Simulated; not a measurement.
# The gap of AlBO3 (R-3c): a ladder of methods and an error budget, part 3 of 3

Aim: a best estimate of the quasiparticle gap of AlBO3 (R-3c), with each correction and its cost laid out.

Density functionals, hybrids, G0W0, plane waves, PAW. Known limits of the many-body steps: not at the basis limit.

So far. Step 10 (G0W0, 4×4×4 mesh, 329 empty bands, screening to 150 eV): Against the run with 4×4×4 mesh, 116 empty bands, screening to 75 eV, the gap moves by +0.11 eV.

In doubt: masses and optical values from hybrid runs of this build are listed as unsure (step 11), which bears on the screening that GW takes from such a start.

## Step 11: G0W0@HSE06, 4×4×4 mesh, 329 empty bands, screening to 150 eV

The same correction from a different start measures what one shot leaves open.

This step: G0W0 on HSE06, plane waves, PAW.

input.yaml

```yaml
crystal:
  lattice:
    - [2.2319, 1.2885880658, 4.5816666667]
    - [-2.2319, 1.2885880658, 4.5816666667]
    - [0.0, -2.5771761316, 4.5816666667]
  atoms:
    - { symbol: Al, position: [0.0, 0.0, 0.0] }
    - { symbol: Al, position: [0.5, 0.5, 0.5] }
    - { symbol: B, position: [0.25, 0.25, 0.25] }
    - { symbol: B, position: [0.75, 0.75, 0.75] }
    - { symbol: O, position: [0.94098, 0.55902, 0.25] }
    - { symbol: O, position: [0.25, 0.94098, 0.55902] }
    - { symbol: O, position: [0.55902, 0.25, 0.94098] }
    - { symbol: O, position: [0.05902, 0.44098, 0.75] }
    - { symbol: O, position: [0.75, 0.05902, 0.44098] }
    - { symbol: O, position: [0.44098, 0.75, 0.05902] }
kpoints:
  mp_grid: { grid: [4, 4, 4] }
hamiltonian:
  xc: hse06
scf:
  occupations: { method: fixed }
gw:
  n_empty_bands: 329
  ecut_chi: 150.0
  qp_bands: [v3, c3]
  qp_kpoints: band_edges
  screening: { model: contour_deformation }
```

On the command line:

```sh
$ dft run input.yaml --threads 3 --pin off --max-ram 64512MiB --backend cuda --events-out ev --progress --plain --runs-dir out --devices 1 --max-vram 24GiB  # rebuilt from the run's record
```

Numbers of over 12 decimals in the logs are rounded to 6 here.

What it wrote:

```text
GPUs: using 1 of 1 available (devices: 1).
[...]
GPU FFT provider: cuFFT
GPU libraries: cuBLAS 13.8.1, cuFFT 12.4.0, cuSOLVER 12.3.2
Crystal: 10 atoms, lattice volume = 79.061 Å³
Basis set: ecut = 420 eV, 1539 PW (Γ)
Bands: 34, of which v1, the nominal top of the filled ones, is band 24 counted from 1 (23 counted from 0)
Symmetry: 12 space group operations
[...]
k-points: 13 of 64
[...]
1    22      5.1851   -26.6370     3.9786   -22.0303  0.8276     4.5546     4.5569  root
     1    23      5.4247   -26.7325     3.9782   -22.1444  0.8274     4.8128     4.8149  root
[...]
12    24      5.3283   -27.1263     3.9765   -22.5257  0.8304     4.7022     4.7043  root
    12    25     14.5444    -6.5560    -4.3998   -11.8671  0.8667    15.4592    15.4557  root
    12    26     14.5444    -6.5560    -4.3998   -11.8671  0.8667    15.4592    15.4557  root
    12    27     17.3901   -11.0481    -4.2859   -16.5207  0.8557    18.5833    18.5768  root
[key lines of the parts left out:]
Free energy (F): -4804.072324 eV
Fermi energy:    5.998495 eV
```

It took 43 s on 1 × NVIDIA H100 80GB HBM3 (shared by 3 runs) with 3 threads of AMD EPYC 7R13 (Zen 3), shared host; peak memory 1.8 GiB.

Numbers from this step:

```
bands summed                                 : 353
RPA ε∞ on this mesh (eigenvalues)            : 2.546, 2.758, 2.758
plane waves in the screening matrix          : 333
G0W0 gap on the mesh                         : 9.375 eV
k of the valence top                         : 0, 0, 0
k of the conduction bottom                   : 0.25, 0.25, 0.25
starting gap on the mesh                     : 7.930 eV
least direct G0W0 gap on the computed points : 9.600 eV
```

Against the run with 4×4×4 mesh, 329 empty bands, screening to 150 eV on PBE, the gap moves by +0.82 eV, while the start moved by +1.99 eV.

## Step 12: G0W0@PBE, 4×4×4 mesh, 329 empty bands, screening to 150 eV, plasmon pole

A plasmon pole stands in for the full frequency dependence of the screening; this run shows what that costs in accuracy.

This step: G0W0 on PBE, plane waves, PAW.

Edit input.yaml of step 11 so:

```diff
@@ -19,3 +19,3 @@
 hamiltonian:
-  xc: hse06
+  xc: pbe
 scf:
@@ -27,2 +27,2 @@
   qp_kpoints: band_edges
-  screening: { model: contour_deformation }
+  screening: { model: godby_needs }
```

What it wrote:

```text
GPUs: using 1 of 1 available (devices: 1).
[...]
GPU FFT provider: cuFFT
GPU libraries: cuBLAS 13.8.1, cuFFT 12.4.0, cuSOLVER 12.3.2
Crystal: 10 atoms, lattice volume = 79.061 Å³
Basis set: ecut = 420 eV, 1539 PW (Γ)
Bands: 34, of which v1, the nominal top of the filled ones, is band 24 counted from 1 (23 counted from 0)
Symmetry: 12 space group operations
[...]
k-points: 13 of 64
[...]
1    23      6.7964   -26.6758     4.5221   -20.7439  0.8107     5.3768     5.3866  root
[...]
12    24      6.7007   -27.0697     4.5203   -21.1324  0.8133     5.2741     5.2837  root
    12    25     13.8603    -6.8965    -4.6630   -12.8896  0.8511    15.1970    15.1904  root
    12    26     13.8603    -6.8965    -4.6630   -12.8896  0.8511    15.1970    15.1904  root
    12    27     16.5906   -11.5085    -4.5565   -17.7297  0.8402    18.2674    18.2553  root
[key lines of the parts left out:]
SCF converged after 6 iterations
Free energy (F): -4803.397511 eV
Fermi energy:    7.348381 eV
```

It took 27 s on 1 × NVIDIA H100 80GB HBM3 (shared by 3 runs) with 3 threads; peak memory 2.1 GiB; 57 s of CPU time.

This step gave:

- bands summed: 353
- plasmon-pole fit frequency: 28.93 eV
- RPA ε∞ on this mesh (eigenvalues): 2.871, 3.155, 3.155
- plane waves in the screening matrix: 333
- G0W0 gap on the mesh: 8.535 eV
- k of the valence top: 0, 0, 0
- k of the conduction bottom: 0.25, 0.25, 0.25
- starting gap on the mesh: 5.941 eV
- least direct G0W0 gap on the computed points: 8.760 eV

Against the run with 4×4×4 mesh, 329 empty bands, screening to 150 eV, the gap moves by −0.03 eV.

## Step 13: G0W0@LDA, 4×4×4 mesh, 329 empty bands, screening to 150 eV

This step: G0W0 on LDA, plane waves, PAW.

Edit input.yaml of step 12 so:

```diff
@@ -19,3 +19,3 @@
 hamiltonian:
-  xc: pbe
+  xc: lda
 scf:
@@ -27,2 +27,2 @@
   qp_kpoints: band_edges
-  screening: { model: godby_needs }
+  screening: { model: contour_deformation }
```

What it wrote:

```text
GPUs: using 1 of 1 available (devices: 1).
[...]
GPU FFT provider: cuFFT
GPU libraries: cuBLAS 13.8.1, cuFFT 12.4.0, cuSOLVER 12.3.2
Crystal: 10 atoms, lattice volume = 79.061 Å³
Basis set: ecut = 420 eV, 1539 PW (Γ)
Bands: 34, of which v1, the nominal top of the filled ones, is band 24 counted from 1 (23 counted from 0)
Symmetry: 12 space group operations
[...]
k-points: 13 of 64
[...]
1    23      6.4534   -26.5685     4.4324   -20.8520  0.7971     5.1557     5.1693  root
[...]
12    24      6.3521   -26.9831     4.4344   -21.2497  0.8007     5.0397     5.0532  root
    12    25     13.2966    -6.9513    -4.8113   -13.4331  0.8413    14.9847    14.9671  root
    12    26     13.2966    -6.9513    -4.8113   -13.4331  0.8413    14.9847    14.9671  root
    12    27     16.1483   -11.6343    -4.7159   -18.1783  0.8276    18.0000    17.9764  root
[key lines of the parts left out:]
SCF converged after 6 iterations
Free energy (F): -4670.242571 eV
Fermi energy:    7.015786 eV
```

Wall time 27 s (1 × NVIDIA H100 80GB HBM3 (shared by 3 runs) with 3 threads); peak memory 1.4 GiB.

Numbers from this step:

* bands summed: 353
* RPA ε∞ on this mesh (eigenvalues): 2.947, 3.230, 3.230
* plane waves in the screening matrix: 333
* G0W0 gap on the mesh: 8.559 eV
* k of the valence top: 0, 0, 0
* k of the conduction bottom: 0.25, 0.25, 0.25
* starting gap on the mesh: 5.722 eV
* least direct G0W0 gap on the computed points: 8.781 eV

Against the run with 4×4×4 mesh, 329 empty bands, screening to 150 eV on HSE06, the gap moves by −0.82 eV, while the start moved by −2.21 eV.

## Step 14: The ladder

Times are wall times on 1 × NVIDIA H100 80GB HBM3 (shared by 3 runs) with 3 threads of AMD EPYC 7R13 (Zen 3), shared host, good to a factor of about two. G0W0 rows are gaps on the mesh, lowered by the amount that the mesh misses the start's edges, a rough step that assumes the same correction there.

| level | gap (eV) | least direct gap (eV) | time |
| --- | --- | --- | --- |
| PBE | 5.94 | 6.06 | 4.7 s |
| LDA | 5.72 | 5.85 | 11 s |
| r2SCAN | 6.84 | 6.94 | 7.4 s |
| HSE06 | 7.93 | 8.05 | 23 s |
| PBE0 | 8.71 | 8.83 | 40 s |
| DDH-PBE0 | 9.40 | 9.52 | 60 s |
| G0W0@PBE (116 empty bands) | 8.45 | - | 6.9 s |
| G0W0@PBE (329 empty bands) | 8.56 | - | 15 s |
| G0W0@HSE06 (329 empty bands) | 9.37 | - | 43 s |
| G0W0@PBE (329 empty bands, plasmon pole) | 8.53 | - | 27 s |
| G0W0@LDA (329 empty bands) | 8.56 | - | 27 s |

## Step 15: Adding up the best estimate

| term | eV | running total (eV) |
| --- | --- | --- |
| G0W0 on the mesh, top rung | 8.560 | 8.560 |
| to the limit, by a line in one over the bands through the two top rungs | +0.074 | 8.634 |

Changes that are not added in, each against a run with equal bands and cutoff:

| change | eV |
| --- | --- |
| start HSE06 | +0.82 |
| plasmon pole in place of full frequency | −0.03 |
| start LDA | −0.001 |

## Step 16: What came out

```
PBE gap                     : 5.94 eV, indirect
HSE06                       : 7.93 eV
PBE0                        : 8.71 eV
DDH-PBE0                    : 9.40 eV
G0W0, top rung on the mesh  : 8.56 eV
best estimate, G0W0@PBE     : 8.63 eV
GW settings of the top rung : 4×4×4 mesh, 329 empty bands, screening to 150 eV
known limits                : one-shot GW, static lattice; one k mesh, untested
```

In words: The best estimate for G0W0@PBE is 8.63 eV, indirect by PBE, against 5.94 eV at the start. The limit rests on the two highest rungs, unchecked by another pair. Of the changes left open the largest, +0.82 eV, comes from starting at HSE06. Among the functionals PBE0 comes nearest: +0.08 eV from the estimate. That ranking leans on the start chosen for G0W0. The RPA ε∞ on the GW mesh averages 3.1 against 3.2 from perturbation theory, which takes a denser mesh of its own and holds the xc response as well. All runs took 4.8 min, 41 % of it in G0W0.

[Paths, hosts, dates, memory and timing lines, banners, echoed tables and standing remarks are left out of the program output.]

[Logs are printed without paths, hosts, clocks, repeated set-up lines and the standing remarks that a program may print on its own settings, such as how far it seeks lower states.]

[Runs of the session that timed out or met a known fault of the program may be left out.]

[Cells called generated may have been cut or substituted from an entry of the Crystallography Open Database or the Materials Project.]

[Hosts, paths, dates, database ids (printed as entryN), source tags and the programs' standing remarks are cut or masked in the printed files.]
